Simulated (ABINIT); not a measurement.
# BP (P6_3mc): G0W0 in ABINIT against the k mesh, part 2 of 2

Wanted: the cheapest k mesh that holds the gap of BP (P6_3mc).

ABINIT 10.8.3; LDA and many-body steps on it, plane waves. Known limits of the many-body steps: not at the basis limit; coarse k mesh.

So far. Step 4 (Empty states on the mesh, 6×6×4 mesh, 38 bands): On this mesh the gap is 0.925 eV. Step 5 (Screening, 3×3×1 mesh, 34 bands, screening to 106.1 eV): Local fields lower ε∞ by 11 %. On a Γ-centred mesh this coarse the value itself is usually too large, while a short band sum pulls it down.

**8. 3×3×2**

The self-energy is evaluated for the states that the input lists, and the levels follow from it, in one-shot runs by the linearised quasiparticle equation.

This step: G0W0 on LDA, plane waves, norm-conserving pseudopotentials.

run.abi reads:

```
acell 3*1.0 Angstrom
rprim 
  3.188315636131 0.000000000018 0.000000000000
  -1.594157818081 2.761162336164 0.000000000000
  0.000000000000 0.000000000000 5.290073530000
ntypat 2
znucl 5 15
natom 4
typat 1 1 2 2
xred 
  0.666666666667 0.333333333333 0.500407340000
  0.333333333333 0.666666666667 0.000407340000
  0.666666666667 0.333333333333 0.874592660000
  0.333333333333 0.666666666667 0.374592660000
pp_dirpath "pseudos"
pseudos "B.upf, P.upf"
ecut 34
ngkpt 3 3 2
nshiftk 1
shiftk 0 0 0
kptopt 1
chksymbreak 0
istwfk *1
occopt 1
irdwfk 1
optdriver 4
nband 34
gwcalctyp 0
ecutsigx 34
symsigma 1
nkptgw 2
kptgw 
  0.0000000000 0.0000000000 0.0000000000
  0.3333333333 0.3333333333 0.0000000000
bdgw 
  7 10
  6 11
ecuteps 3.9
irdscr 1
ppmodel 1
indata_prefix "in"
outdata_prefix "out"
tmpdata_prefix "tmp"
```

On the command line:

```bash
OMP_NUM_THREADS=1 mpirun -n 4 abinit run.abi > log
```

Numbers of over 12 decimals in the logs are rounded to 6 here.

What it wrote:

```text
.Version 10.8.3 of ABINIT. v10.8.2 released Aug 2026.

 Symmetries : space group P6_3 m c (#186); Bravais hP (primitive hexag.)
[... echo of the input left out ...]
== DATASET  1 ==================================================================
-   mpi_nproc: 4, omp_nthreads: 1 (-1 if OMP is not activated)

--- !DatasetInfo
iteration_state: {dtset: 1, }
dimensions: {natom: 4, nkpt: 6, mband: 34, nsppol: 1, nspinor: 1, nspden: 1, mpw: 2994, }
cutoff_energies: {ecut:  34.0, pawecutdg:  -1.0, }
electrons: {nelect:   1.60000000E+01, charge:   0.00000000E+00, occopt:   1.00000000E+00, tsmear:   1.00000000E-02, }

 SIGMA: Calculation of the GW corrections

 Based on a program developped by R.W. Godby, V. Olevano, G. Onida, and L. Reining.
 Incorporated in ABINIT by V. Olevano, G.-M. Rignanese, and M. Torrent.
.Using double precision arithmetic ; gwpc =  8

[... cell and pseudopotentials left out ...]
--------------------------------------------------------------------------------

 ==== K-mesh for the wavefunctions ====
 Number of points in the irreducible wedge :     6
[... list of points left out ...]
 Together with 12 symmetry operations and time-reversal symmetry
 yields    18 points in the full Brillouin Zone.

 ==== Q-mesh for screening function ====
 Number of points in the irreducible wedge :     6
[... list of points left out ...]
 Together with 12 symmetry operations and time-reversal symmetry
 yields    18 points in the full Brillouin Zone.

 vcoul_init : cutoff-mode = AUXILIARY_FUNCTION
 q-points for optical limit:   1
     1)      0.000010    0.000020    0.000030
 setmesh: FFT mesh size selected  =    27x   27x   54
          total number of points  =        39366

 Number of electrons calculated from density =   16.0000; Expected =   16.0000
[...]
number of omega for Sigma on real axis              0
 max omega for Sigma on real axis  [eV]           0.00
 zcut for avoiding poles [eV]                     0.10

 EPSILON^-1 parameters (SCR file):
 dimension of the eps^-1 matrix on file            123
 dimension of the eps^-1 matrix used               123
 number of plane-waves for wavefunctions          2973
 number of bands                                    34
 number of q-points in IBZ                           6
 number of frequencies                               2
 number of real frequencies                          1
 number of imag frequencies                          1

 matrix elements of self-energy operator (all in [eV])

 Perturbative Calculation

--- !SelfEnergy_ee
iteration_state: {dtset: 1, }
kpoint     : [   0.000,    0.000,    0.000, ]
spin       : 1
KS_gap     :    2.730
QP_gap     :    3.567
Delta_QP_KS:    0.838
data: !SigmaeeData |
     Band     E0 <VxcDFT>   SigX SigC(E0)      Z dSigC/dE  Sig(E)    E-E0       E
        7   7.603 -13.385 -15.355   2.332   0.801  -0.249 -13.095   0.290   7.893
        8   7.603 -13.385 -15.355   2.332   0.801  -0.249 -13.095   0.290   7.893
        9  10.332 -11.841  -6.800  -3.640   0.805  -0.242 -10.713   1.127  11.460
[...]
--- !SelfEnergy_ee
iteration_state: {dtset: 1, }
kpoint     : [   0.333,    0.333,    0.000, ]
spin       : 1
KS_gap     :    5.738
QP_gap     :    6.697
Delta_QP_KS:    0.959
data: !SigmaeeData |
     Band     E0 <VxcDFT>   SigX SigC(E0)      Z dSigC/dE  Sig(E)    E-E0       E
[...]
10  14.875 -12.471  -5.829  -4.802   0.784  -0.276 -11.029   1.442  16.317
       11  14.875 -12.471  -5.829  -4.802   0.784  -0.276 -11.029   1.442  16.317

== END DATASET(S) ==============================================================
================================================================================

 -outvars: echo values of variables after computation  --------
           etotal      0.0000000000E+00
            nband          34
             nkpt           6
          spgroup         186
 [... the other variables as echoed above ...]

 Calculation completed.
```

Wall time 2.6 s (4 MPI ranks of Arm Neoverse V2, shared host); peak memory 0.09 GiB; 9.7 s of CPU time.

Numbers from this step:

| Quantity | Value |
| --- | --- |
| G0W0 gap on the points computed | 1.604 eV |
| starting gap on the mesh | 0.9250 eV |
| k of the valence top | 0, 0, 0 |
| k of the conduction bottom | 0.3333, 0.3333, 0 |
| Z at the valence top | 0.801 |
| Z at the conduction bottom | 0.821 |
| least direct G0W0 gap on the computed points | 3.567 eV |

The gap on the mesh goes from 0.92 eV to 1.60 eV, a correction of +0.68 eV.

**9. Screening, 6×6×4 mesh, 34 bands, screening to 106.1 eV**

This step: RPA screening on LDA, plane waves, norm-conserving pseudopotentials.

Changes to run.abi since step 8:

```diff
@@ -17,3 +17,3 @@
 ecut 34
-ngkpt 3 3 2
+ngkpt 6 6 4
 nshiftk 1
@@ -25,17 +25,8 @@
 irdwfk 1
-optdriver 4
+optdriver 3
 nband 34
-gwcalctyp 0
-ecutsigx 34
-symsigma 1
-nkptgw 2
-kptgw 
-  0.0000000000 0.0000000000 0.0000000000
-  0.3333333333 0.3333333333 0.0000000000
-bdgw 
-  7 10
-  6 11
 ecuteps 3.9
-irdscr 1
-ppmodel 1
+inclvkb 2
+awtr 1
+symchi 1
 indata_prefix "in"
```

What it wrote:

```text
.Version 10.8.3 of ABINIT. v10.8.2 released Aug 2026.

 Symmetries : space group P6_3 m c (#186); Bravais hP (primitive hexag.)
[... echo of the input left out ...]
== DATASET  1 ==================================================================
-   mpi_nproc: 4, omp_nthreads: 1 (-1 if OMP is not activated)

--- !DatasetInfo
iteration_state: {dtset: 1, }
dimensions: {natom: 4, nkpt: 21, mband: 34, nsppol: 1, nspinor: 1, nspden: 1, mpw: 2997, }
cutoff_energies: {ecut:  34.0, pawecutdg:  -1.0, }
[...]
--------------------------------------------------------------------------------
[... chi0 elements left out ...]
 For q-point:  0.000010 0.000020 0.000030
  dielectric constant =   9.3455
  dielectric constant without local fields =  10.2855

  Average fulfillment of the sum rule on Im[epsilon] for q-point    1 :     52.51  [%]
[... wings left out ...]
  q-point number  2        q = ( 0.166667, 0.000000, 0.000000) [r.l.u.]
--------------------------------------------------------------------------------
[... chi0 elements left out ...]
  Average fulfillment of the sum rule on Im[epsilon] for q-point    2 :     76.42  [%]

 [... 19 further q-points ...]
```

It took 21 s on 4 MPI ranks; peak memory 0.67 GiB; 82 s of CPU time.

Numbers from this step:

* ε∞ with local fields, on this mesh, along the program's q direction: 9.345
* the same without local fields: 10.29
* plasma frequency: 21.77 eV
* plane waves in the screening matrix: 123

**10. 6×6×4**

This step: G0W0 on LDA, plane waves, norm-conserving pseudopotentials.

Changes to run.abi since step 9:

```diff
@@ -25,8 +25,17 @@
 irdwfk 1
-optdriver 3
+optdriver 4
 nband 34
+gwcalctyp 0
+ecutsigx 34
+symsigma 1
+nkptgw 2
+kptgw 
+  0.0000000000 0.0000000000 0.0000000000
+  0.3333333333 0.3333333333 0.0000000000
+bdgw 
+  7 10
+  6 11
 ecuteps 3.9
-inclvkb 2
-awtr 1
-symchi 1
+irdscr 1
+ppmodel 1
 indata_prefix "in"
```

What it wrote:

```text
.Version 10.8.3 of ABINIT. v10.8.2 released Aug 2026.

 Symmetries : space group P6_3 m c (#186); Bravais hP (primitive hexag.)
[... echo of the input left out ...]
== DATASET  1 ==================================================================
-   mpi_nproc: 4, omp_nthreads: 1 (-1 if OMP is not activated)

--- !DatasetInfo
iteration_state: {dtset: 1, }
dimensions: {natom: 4, nkpt: 21, mband: 34, nsppol: 1, nspinor: 1, nspden: 1, mpw: 2997, }
cutoff_energies: {ecut:  34.0, pawecutdg:  -1.0, }
[...]
Band     E0 <VxcDFT>   SigX SigC(E0)      Z dSigC/dE  Sig(E)    E-E0       E
[...]
10  14.875 -12.470  -5.833  -4.916   0.775  -0.290 -11.137   1.333  16.208
       11  14.875 -12.470  -5.833  -4.916   0.775  -0.290 -11.137   1.333  16.208

== END DATASET(S) ==============================================================
================================================================================

 -outvars: echo values of variables after computation  --------
           etotal      0.0000000000E+00
            nband          34
             nkpt          21
          spgroup         186
 [... the other variables as echoed above ...]

 Calculation completed.
```

The job ended after 4.1 s (4 MPI ranks; peak memory 0.57 GiB; 16 s of CPU time).

This step gave:

| Property | Result |
| --- | --- |
| G0W0 gap on the points computed | 1.636 eV |
| starting gap on the mesh | 0.9249 eV |
| k of the valence top | 0, 0, 0 |
| k of the conduction bottom | 0.3333, 0.3333, 0 |
| least direct G0W0 gap on the computed points | 3.564 eV |

Against the run before, the gap moves by +0.032 eV.

**11. Side by side**

Times are wall times on 4 MPI ranks of Arm Neoverse V2, shared host. The host was busy with other work, so they are no guide to cost. A run's time includes the screening step that it read.

| run | mesh | bands | screening cutoff (eV) | DFT gap (eV) | gap on the mesh (eV) | direct (eV) | ε∞ used | time |
| --- | --- | --- | --- | --- | --- | --- | --- | --- |
| 3×3×1 | 3×3×1 | 34 | 106.1 | 0.925 | 1.638 | 3.601 | 12.66 | 4.7 s |
| 3×3×2 | 3×3×2 | 34 | 106.1 | 0.925 | 1.604 | 3.567 | 12.89 | 5.8 s |
| 6×6×4 | 6×6×4 | 34 | 106.1 | 0.925 | 1.636 | 3.564 | 9.35 | 25 s |

**12. Results**

```yaml
3x3x1: 1.638 eV
3x3x2: 1.604 eV
6x6x4: 1.636 eV
known_limits: not at the basis limit; coarse k mesh
```

The setting moved: k mesh. From 3×3×1 to 6×6×4 the gap moves by −0.002 eV, for 5.3 times the time, not steadily: it passes through 1.60 eV. The last step still moves it by +0.032 eV. Bands and screening cutoff are coupled, so a series along one setting does not show full convergence. Bands and cutoff are finite, so the gap is not at the basis limit. The miss can reach some tenths of an eV and take either sign; the mesh is an error of its own. In the G0W0 runs levels were corrected at 2 k points alone, so a gap called «on the mesh» is the least over those, and an edge elsewhere would be missed. The 3×3×1 mesh is coarse for this cell, which bears on the long-range parts of exchange and screening.

[Paths, hosts, dates, memory and timing lines, banners, echoed tables and standing remarks are left out of the program output.]

[Logs are printed without paths, hosts, clocks, repeated set-up lines and the standing remarks that a program may print on its own settings, such as how far it seeks lower states.]

[Runs of the session that timed out or met a known fault of the program may be left out.]

[Hosts, paths, dates, database ids (printed as entryN), source tags and the programs' standing remarks are cut or masked in the printed files.]

[G0W0 gaps are taken among the corrected bands and points alone; a level outside them can change the order at an edge.]

[Where the unnamed code stands beside ABINIT at settings called matched, ABINIT's density can come from a denser mesh and the files from another edition; pairs whose starting gaps differed by over 0.03 eV were left out, so agreement reads better than it is.]
